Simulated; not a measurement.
# I_Cl (−1) in a 54-atom cell of NaCl (Fm-3m)

Aim: the structure, spin and electronic states of I_Cl in NaCl (Fm-3m) with charge −1. The model is a cell of 54 host atoms with 1 Cl taken out and 1 I put in.

Method: plane-wave PAW DFT, PBEsol; relaxation and single points of a defect supercell at fixed charge in a uniform background.

## 1. The structure

The cell holds 54 atoms: 27 Na, 26 Cl and 1 I. Cell: a = 11.883 Å, b = 11.883 Å, c = 11.883 Å, α = 60.0°, β = 60.0°, γ = 60.0°. It derives from NaCl (space group Fm-3m). Nearest the centre at fractional (0.500, 0.500, 0.500): I28 at 0.00 Å, Na51 at 2.80 Å, Na47 at 2.80 Å, Na35 at 2.80 Å, Na45 at 2.80 Å, Na29 at 2.80 Å, Na33 at 2.80 Å, Cl10 at 3.96 Å. The cell carries charge −1.

As a file:

```xyz
54
Lattice="0.0000 8.4029 8.4029 8.4029 0.0000 8.4029 8.4029 8.4029 0.0000" Properties=species:S:1:pos:R:3 pbc="T T T"
Na    0.0000    0.0000    0.0000
Cl    2.8010    2.8010    2.8010
Na    2.8010    2.8010    0.0000
Cl    5.6019    5.6019    2.8010
Na    5.6019    5.6019    0.0000
Cl    8.4029    8.4029    2.8010
Na    2.8010    0.0000    2.8010
Cl    5.6019    2.8010    5.6019
Na    5.6019    2.8010    2.8010
Cl    8.4029    5.6019    5.6019
Na    8.4029    5.6019    2.8010
Cl   11.2038    8.4029    5.6019
Na    5.6019    0.0000    5.6019
Cl    8.4029    2.8010    8.4029
Na    8.4029    2.8010    5.6019
Cl   11.2038    5.6019    8.4029
Na   11.2038    5.6019    5.6019
Cl   14.0048    8.4029    8.4029
Na    0.0000    2.8010    2.8010
Cl    2.8010    5.6019    5.6019
Na    2.8010    5.6019    2.8010
Cl    5.6019    8.4029    5.6019
Na    5.6019    8.4029    2.8010
Cl    8.4029   11.2038    5.6019
Na    2.8010    2.8010    5.6019
Cl    5.6019    5.6019    8.4029
Na    5.6019    5.6019    5.6019
I     8.4029    8.4029    8.4029
Na    8.4029    8.4029    5.6019
Cl   11.2038   11.2038    8.4029
Na    5.6019    2.8010    8.4029
Cl    8.4029    5.6019   11.2038
Na    8.4029    5.6019    8.4029
Cl   11.2038    8.4029   11.2038
Na   11.2038    8.4029    8.4029
Cl   14.0048   11.2038   11.2038
Na    0.0000    5.6019    5.6019
Cl    2.8010    8.4029    8.4029
Na    2.8010    8.4029    5.6019
Cl    5.6019   11.2038    8.4029
Na    5.6019   11.2038    5.6019
Cl    8.4029   14.0048    8.4029
Na    2.8010    5.6019    8.4029
Cl    5.6019    8.4029   11.2038
Na    5.6019    8.4029    8.4029
Cl    8.4029   11.2038   11.2038
Na    8.4029   11.2038    8.4029
Cl   11.2038   14.0048   11.2038
Na    5.6019    5.6019   11.2038
Cl    8.4029    8.4029   14.0048
Na    8.4029    8.4029   11.2038
Cl   11.2038   11.2038   14.0048
Na   11.2038   11.2038   11.2038
Cl   14.0048   14.0048   14.0048
```

Screening for the image-charge correction: ε∞ = 2.56, ε0 = 6.02, from a response run on this crystal (DFPT, PBEsol) at that run's own cell.

The cell's shortest repeat is 11.9 Å.

The run is spin-polarised, with the moment locked to 1 μB.

## 2. Relaxation, PBEsol

Random displacements of about 0.05 Å break the site symmetry at the start, so that the relaxation can reach a distorted minimum if there is one. Forces are taken at one point at (¼, ¼, ¼). The cell holds 1 electron more than the neutral one, with a uniform background that keeps it neutral on the whole. The electron count is odd, so at least one spin is unpaired; this run locks the moment at 1 μB.

qm1_M1.relax/input.yaml reads:

```yaml
crystal:
  lattice:
    - [0.0, 2.80096063, 2.80096063]
    - [2.80096063, 0.0, 2.80096063]
    - [2.80096063, 2.80096063, 0.0]
  atoms:
    - { symbol: Na, position: [0.0, 0.0, 0.0] }
    - { symbol: Cl, position: [0.5, 0.5, 0.5] }
  supercell: [3, 3, 3]
  defects: [{ substitution: { at: 27, symbol: I } }]
total_charge: -1
basis:
  ecutwfc: 420
  xc_grid: 2
hamiltonian:
  xc: pbesol
  pseudopotentials: { kind: paw, paw: { folder: soft_1 }, xc_functional: pbe }
kpoints:
  mp_grid: { grid: [1, 1, 1], shift: [0.25, 0.25, 0.25] }
magnetization:
  spin_polarized: true
  initial_magnetization: 1
  spin_locking: { lock_magnetization: hard }
scf:
  occupations: { method: fixed }
  max_iter: 80
output:
  forces: true
  charged_corrections: { epsilon: 2.56, static_epsilon: 6.02 }
relax:
  f_tol: 0.02
  max_steps: 80
  random_displacement: { amplitude: 0.05, seed: 3086 }
checkpoint:
  write: "../qm1_M1.relax.run"
  compress: false
  write_wavefunctions: true
  write_every: 100000
```

Run with:

```
$ dft run input.yaml --threads 4 --pin off --max-ram 7536MiB --backend cpu --events-out ev --progress --plain --runs-dir out
```

Numbers of over 12 decimals in the logs are rounded to 6 here.

Log:

```text
[... repeated set-up lines and file paths are left out, and long positions are rounded to six places ...]
Engine: dft, aarch64-unknown-linux-gnu
Pseudopotentials: kind: paw
Pseudopotential: Na, paw, valence charge 9, recommended cutoff 420 eV (normal), soft_1/Na.paw
Pseudopotential: Cl, paw, valence charge 7, recommended cutoff 420 eV (normal), soft_1/Cl.paw
Pseudopotential: I, paw, valence charge 17, recommended cutoff 420 eV (normal), soft_1/I.paw
Functional definition: PBEsol
  exchange = pbesol_x
  correlation = pbesol_c
Crystal: 54 atoms, lattice volume = 1186.628 Å³
Basis set: ecut = 420 eV, 23289 PW (Γ), exchange–correlation on 160×160×160 points (8 copies of the dense FFT grid, shifted against one another)
Bands: 276, of which v1, the nominal top of the filled ones, is band 222 counted from 1 (221 counted from 0)
Symmetry: 1 space group operations
k-points: 1
Non-local potential: Na, projectors of the file, l = 0: 3, l = 1: 2, l = 2: 1
Non-local potential: Cl, projectors of the file, l = 0: 2, l = 1: 2, l = 2: 1
Non-local potential: I, projectors of the file, l = 0: 2, l = 1: 2, l = 2: 2, l = 3: 1
PAW form: soft (Blöchl's): semilocal exchange-correlation on the pseudo side does not see the compensation charge
PAW frozen core: Na, regenerated for the run's functional, and the local potential with it (the file was generated under x = pbe(κ = 0.804, μ = 0.219515), c = pbe(β = 0.066725))
PAW frozen core: Cl, regenerated for the run's functional, and the local potential with it (the file was generated under x = pbe(κ = 0.804, μ = 0.219515), c = pbe(β = 0.066725))
PAW frozen core: I, regenerated for the run's functional, and the local potential with it (the file was generated under x = pbe(κ = 0.804, μ = 0.219515), c = pbe(β = 0.066725))
PAW one-centre angular grid: Na, 110 points (default); XC on 64 Gauss nodes
PAW one-centre angular grid: Cl, 110 points (default); XC on 64 Gauss nodes
PAW one-centre angular grid: I, 590 points (default); XC on 64 Gauss nodes
Initial density: superposition of atomic densities (chi_scale 0.1, normalization cell, long waves kept (reshape's long-wave potential 0.07 eV rms))
Starting moments: Σ|m| = 1 μB on 54 of 54 sites
Initial wavefunctions: pseudopotential atomic-orbital guess
Functional: x = pbesol(κ = 0.804, μ = 0.123457), c = pbesol(β = 0.046)
SCF iter   1: F=—  HF=-74975.173670 eV  |F-HF|=—  |Δ(HF+E_count)|=         —  Δρ=3.61e-2 (↑3.40e-2 ↓3.61e-2)  dr2=5.04e1  dr2_m=1.70e-2  M=1.000 μB ∫|m|=1.000 μB  β_m=0.30  ethr=3.10e-3  ⟨swp⟩=6.0  Hψ=1530  notcnv=0  defer=98
preconditioner: auto → Resta (q_TF=auto, 2.315 Å⁻¹)  ε∞=3.6  [insulator: Δε(μ)=1.291 eV  Ē_g=8.565 eV  n_scr=258 (ndim 8)  ℏωp=13.8 eV  f_vac=0.000  ε∞_Penn≈3.6]
spin=Collinear: Resta preconditioning applied to the charge; magnetization (m = ρ↑ − ρ↓) channel mixes plain (no charge-response kernel on spin).
SCF iter   2: F=—  HF=-74960.014976 eV  |F-HF|=—  |Δ(HF+E_count)|=    1.52e1  Δρ=2.13e-2 (↑1.98e-2 ↓2.13e-2)  dr2=2.01e1  dr2_m=8.82e-3  M=1.000 μB ∫|m|=1.002 μB  β_m=0.52  ethr=3.10e-3  ⟨swp⟩=2.0  Hψ=982  notcnv=0  defer=98
SCF iter   3: F=—  HF=-74950.858169 eV  |F-HF|=—  |Δ(HF+E_count)|=    9.16e0  Δρ=4.28e-3 (↑4.19e-3 ↓4.28e-3)  dr2=1.05e0  dr2_m=5.57e-4  M=1.000 μB ∫|m|=1.020 μB  β_m=0.76  ethr=3.10e-3  ⟨swp⟩=3.0  Hψ=915  notcnv=0  defer=102
SCF iter   4: F=—  HF=-74950.458934 eV  |F-HF|=—  |Δ(HF+E_count)|=   3.99e-1  Δρ=6.10e-4 (↑6.10e-4 ↓6.10e-4)  dr2=2.50e-2  dr2_m=1.18e-5  M=1.000 μB ∫|m|=1.034 μB  β_m=0.88  ethr=2.37e-4  ⟨swp⟩=4.5  Hψ=1056  notcnv=0  defer=102
SCF iter   5: F=—  HF=-74950.467245 eV  |F-HF|=—  |Δ(HF+E_count)|=   8.31e-3  Δρ=3.06e-4 (↑2.98e-4 ↓3.06e-4)  dr2=2.63e-3  dr2_m=7.61e-7  M=1.000 μB ∫|m|=1.035 μB  β_m=0.90  ethr=5.65e-6  ⟨swp⟩=3.0  Hψ=906  notcnv=0  defer=105
SCF iter   6: F=—  HF=-74950.469513 eV  |F-HF|=—  |Δ(HF+E_count)|=   2.27e-3  Δρ=6.67e-5 (↑6.67e-5 ↓6.57e-5)  dr2=2.60e-4  dr2_m=1.86e-8  M=1.000 μB ∫|m|=1.035 μB  β_m=0.91  ethr=5.94e-7  ⟨swp⟩=2.0  Hψ=950  notcnv=0  defer=105
SCF iter   7: F=—  HF=-74950.469710 eV  |F-HF|=—  |Δ(HF+E_count)|=   1.97e-4  Δρ=1.51e-5 (↑1.50e-5 ↓1.51e-5)  dr2=7.68e-6  dr2_m=2.33e-9  M=1.000 μB ∫|m|=1.035 μB  β_m=0.95  ethr=5.87e-8  ⟨swp⟩=2.0  Hψ=896  notcnv=0  defer=105
SCF iter   8: F=-74950.469725 eV  HF=-74950.469725 eV  |F-HF|=4.65e-8  |Δ(HF+E_count)|=   1.51e-5  Δρ=3.94e-6 (↑3.94e-6 ↓3.91e-6)  dr2=4.52e-7  dr2_m=5.18e-11  M=1.000 μB ∫|m|=1.035 μB  ethr=1.73e-9  ⟨swp⟩=3.5  Hψ=1443  notcnv=0
SCF 1 converged in 8 iterations: F = -74950.469725 eV  dr2 = 4.52e-7
  greatest PAW one-centre occupation: 0.999 electrons in one spin orbital (limit 2), on the Na atom at site 28 (counted from 0), in its partial waves of l = 0
relax step   1: F+E_penalty+E_count = -74950.46972501 eV  Δ(F+E_penalty+E_count) = +0.000e0 eV  max|allowed force component| = 1.018e0 eV/Å  Δτ_max = 0.0000 Å  (8 SCF iters, dr2 threshold 1.00e-5 eV, accepted)
[... the SCF cycles and remarks between the steps are left out from here to the last step ...]
relax step   2: F+E_penalty+E_count = -74950.92752768 eV  Δ(F+E_penalty+E_count) = -4.578e-1 eV  max|allowed force component| = 9.555e-2 eV/Å  Δτ_max = 0.1949 Å  (5 SCF iters, dr2 threshold 6.48e-5 eV, accepted)
relax step   3: F+E_penalty+E_count = -74950.96468534 eV  Δ(F+E_penalty+E_count) = -3.716e-2 eV  max|allowed force component| = 2.895e-2 eV/Å  Δτ_max = 0.0311 Å  (6 SCF iters, dr2 threshold 5.71e-7 eV, accepted)
SCF iter   1: F=—  HF=-74950.972855 eV  |F-HF|=—  |Δ(HF+E_count)|=         —  Δρ=5.89e-4 (↑5.30e-4 ↓5.89e-4)  dr2=9.51e-3  dr2_m=1.31e-5  M=1.000 μB ∫|m|=1.035 μB  β_m=0.30  ethr=1.97e-5  ⟨swp⟩=6.0  Hψ=1069  notcnv=0  defer=104
SCF iter   2: F=—  HF=-74950.970823 eV  |F-HF|=—  |Δ(HF+E_count)|=   2.03e-3  Δρ=4.31e-4 (↑3.90e-4 ↓4.31e-4)  dr2=5.29e-3  dr2_m=6.47e-6  M=1.000 μB ∫|m|=1.035 μB  β_m=0.65  ethr=2.15e-6  ⟨swp⟩=1.0  Hψ=592  notcnv=0  defer=104
SCF iter   3: F=—  HF=-74950.968373 eV  |F-HF|=—  |Δ(HF+E_count)|=   2.45e-3  Δρ=5.69e-5 (↑5.57e-5 ↓5.69e-5)  dr2=1.18e-4  dr2_m=2.19e-8  M=1.000 μB ∫|m|=1.035 μB  β_m=0.82  ethr=1.19e-6  ⟨swp⟩=2.5  Hψ=846  notcnv=0  defer=104
SCF iter   4: F=—  HF=-74950.968357 eV  |F-HF|=—  |Δ(HF+E_count)|=   1.59e-5  Δρ=1.06e-5 (↑1.02e-5 ↓1.06e-5)  dr2=7.03e-6  dr2_m=2.08e-9  M=1.000 μB ∫|m|=1.035 μB  β_m=0.84  ethr=2.66e-8  ⟨swp⟩=3.0  Hψ=999  notcnv=0  defer=103
SCF iter   5: F=—  HF=-74950.969223 eV  |F-HF|=—  |Δ(HF+E_count)|=   8.66e-4  Δρ=3.32e-6 (↑3.32e-6 ↓3.29e-6)  dr2=9.05e-7  dr2_m=6.66e-10  M=1.000 μB ∫|m|=1.035 μB  β_m=0.92  ethr=1.59e-9  ⟨swp⟩=2.5  Hψ=622  notcnv=0  defer=103
SCF iter   6: F=-74950.969223 eV  HF=-74950.969223 eV  |F-HF|=1.09e-8  |Δ(HF+E_count)|=   1.42e-7  Δρ=6.09e-7 (↑6.09e-7 ↓6.02e-7)  dr2=2.57e-8  dr2_m=2.05e-11  M=1.000 μB ∫|m|=1.035 μB  ethr=2.26e-11  ⟨swp⟩=3.0  Hψ=2329  notcnv=0
SCF 4 converged in 6 iterations: F = -74950.969223 eV  dr2 = 2.57e-8
relax step   4: F+E_penalty+E_count = -74950.96922313 eV  Δ(F+E_penalty+E_count) = -4.538e-3 eV  max|allowed force component| = 1.912e-3 eV/Å  Δτ_max = 0.0174 Å  (6 SCF iters, accepted)
NSCF: frozen V_eff on 1 k-points
the band table was solved once a step of the walk had ended and its energy, with any forces and stress, was formed, with the checks that follow a solve (2646 applications of the Hamiltonian). They found nothing against the state; [...]
SCF converged after 6 iterations
Stability checked in part: among states of this total moment the steps that led to this state did not find it unstable. No probe was made; neither looks for a lower state of another moment (fixed_total_moment; see scf.lower_state_search)
Magnetization: 1.0000 μB (222.0000 up, 221.0000 down)
Absolute magnetization: 1.0348 μB (∫|ρ↑−ρ↓|, with the PAW one-centre terms)
Spin contamination: 0.0003 ħ² per cell (⟨S²⟩ above its minimum at these occupations)
Per-site moments (μB) at R_I (Å): [(0.00665519, 1.133720), (0.0035757, 1.154438), (0.00769456, 1.145943), [... 51 left out ...]
Free energy (F): -74950.969223 eV
Harris-Foulkes:  -74950.969223 eV  (|F-HF|=1.09e-8)
Internal energy: -74950.969223 eV  (E = F + TS)
E sigma→0 (E₀):  -74950.969223 eV
Fermi energy:    6.550080 (↑ 6.550080, ↓ 1.923504) eV
--- Per-component energies (eV) ---
  E_band       = -6584.230168
  E_kinetic    = 7225.115364
  E_local      = -46936.518986  (includes V_loc(G=0)·N_el)
  E_nonlocal   = 8472.978408
  E_hartree    = 16072.632181
  E_xc         = -3885.549935
  E_vxc        = -4437.830752  (∫ρ·V_xc dr)
  E_paw        = -29044.433150  (= ΣΔE_a)
  E_vpaw       = -3053.241112  (= ΣTr[D̂ρ^β])
  E_aug_tail   = 0.000943  (compensation charges beyond the density's cutoff)
  E_ewald      = -26859.122154
  E_core_change = 3.928106  (= ΣΔE_core)
  E_smearing   = -0.000000  (= −TS)
  E_closure    = -0.000000  (closes the sum)
  E_deformation_potential = -10.413604  (in the stress; not in F)
  Σ components = -74950.969223   (vs F -74950.969223, Δ=0.00e0)
--- Forces (eV/Å), atoms counted from 1 ---
  atom   1  Na    -0.00044982     0.00032464     0.00008781
  atom   2  Cl    -0.00043907    -0.00000795    -0.00003264
  [... 9 atoms left out ...]
  atom  12  Cl     0.00046539    -0.00007884     0.00011535
  [... 15 atoms left out ...]
  atom  28  I     -0.00114224     0.00064934    -0.00047705
  atom  29  Na     0.00060271     0.00035615    -0.00032314
  atom  30  Cl     0.00004507    -0.00061196    -0.00023390
  [... 1 atom left out ...]
  atom  32  Cl    -0.00007565    -0.00010190     0.00023698
  atom  33  Na    -0.00098479     0.00052899     0.00003140
  [... 1 atom left out ...]
  atom  35  Na    -0.00032695     0.00052451    -0.00117540
  [... 9 atoms left out ...]
  atom  45  Na    -0.00023304    -0.00079547    -0.00051602
  [... 1 atom left out ...]
  atom  47  Na    -0.00018939    -0.00033813     0.00027402
  [... 3 atoms left out ...]
  atom  51  Na     0.00130216    -0.00191164    -0.00006127
  [... 3 atoms left out ...]
  max |Σ_I F_I| component: 9.06e-5 eV/Å
--- Charged-cell corrections in eV (Makov–Payne, q = -1.000 e, ε = 6.020) ---
  F (periodic)     = -74950.969223  (uncorrected; the corrections below are reported, never added to it)
  E_corr1          = +0.326282  (monopole, q²α_M/2εL)
  F Makov-Payne    = -74950.642941  (F + E_corr1; no measured alignment; for a localised charge, not one spread in a band: unchecked)
  no potential alignment in this run, which stands beside a crystal: run the host's input off dft write-host-input, and read the two finished runs by dft place-levels (neither reads a slab, a wire or a sheet, whose cell leaves a vacuum)
--- Band table (eV) ---
  k-point 0 ↑: bands = ["-47.2154", "-47.2153", "-47.2152", "-47.2150", [... 268 left out ...] "11.1092", "11.1094", "11.1569", "11.1570"]
  k-point 0 ↓: bands = ["-47.2127", "-47.2126", "-47.2124", "-47.2123", [... 268 left out ...] "11.1801", "11.1803", "11.2227", "11.2228"]
--- Relaxed structure (4 steps of the walk, 4 accepted, 0 SCFs on fresh bases) ---
  F+E_penalty+E_count = -74950.96922313 eV   max|allowed force component| = 1.912e-3 eV/Å
  atoms:
    - { symbol: Na, position: [-0.000392, 0.000430, -0.000876] }
    - { symbol: Cl, position: [0.166177, 0.166847, 0.165646] }
    [... 9 atoms left out ...]
    - { symbol: Cl, position: [0.164124, 0.500317, 0.834658] }
    [... 15 atoms left out ...]
    - { symbol: I, position: [0.499613, 0.500482, 0.499111] }
    - { symbol: Na, position: [0.322463, 0.323048, 0.676325] }
    - { symbol: Cl, position: [0.499658, 0.500360, 0.834683] }
    [... 1 atom left out ...]
    - { symbol: Cl, position: [0.499693, 0.835909, 0.163535] }
    - { symbol: Na, position: [0.322279, 0.677764, 0.321843] }
    [... 1 atom left out ...]
    - { symbol: Na, position: [0.322350, 0.677785, 0.676365] }
    [... 9 atoms left out ...]
    - { symbol: Na, position: [0.676957, 0.323114, 0.321866] }
    [... 1 atom left out ...]
    - { symbol: Na, position: [0.676927, 0.323065, 0.676437] }
    [... 3 atoms left out ...]
    - { symbol: Na, position: [0.677155, 0.677503, 0.321807] }
    [... 3 atoms left out ...]
```

Elapsed: 85 s, on 4 threads of Arm Neoverse V2, shared host; peak memory 3.5 GiB; 5.5 min of CPU time.

The steps of the relaxation:

```
step  energy less that of the first step (eV)  largest force component (eV/Å)
   1                                   0.0000                          1.0183
   2                                  -0.4578                          0.0955
   3                                  -0.4950                          0.0290
   4                                  -0.4995                          0.0019
```

The atoms that moved most (Å, from the sites as typed, ahead of the random displacement, the mean shift of all atoms taken out):

```
atom      dx      dy      dz  length
Na35   0.179  -0.001   0.001   0.179
Na33   0.001  -0.179   0.000   0.179
Na51  -0.001   0.002   0.179   0.179
Na47   0.000   0.179   0.000   0.179
Na29  -0.001   0.000  -0.178   0.178
Na45  -0.178   0.000   0.000   0.178
Cl18   0.053   0.000   0.000   0.053
Cl14   0.000  -0.053   0.000   0.053
```

The largest force component ends at 0.0019 eV/Å, within the tolerance of 0.02 eV/Å. The energy fell by 0.50 eV, counted from the randomly displaced start.

Neighbours of I28 at the end:

```
atom  distance (Å)
Na35         2.979
Na51         2.979
Na29         2.980
Na33         2.980
Na45         2.980
Na47         2.980
Cl34         3.987
Cl32         3.987
Cl12         3.987
Cl30         3.987
Cl10         3.988
Cl16         3.988
Cl26         3.988
Cl46         3.988
Cl40         3.988
Cl22         3.989
```

(Continued in part 2 of 2.)

[Logs are printed without paths, hosts, clocks, repeated set-up lines and the standing remarks that a program may print on its own settings, such as how far it seeks lower states.]

[Hosts, paths, dates, database ids (printed as entryN), source tags and the programs' standing remarks are cut or masked in the printed files.]

[A defect's name tells the site on which it was built; relaxed atoms can leave that site.]

[For some hosts the program warned that the k-mesh of the response run may be too coarse for force constants and the static dielectric constant; such warnings are not shown here.]
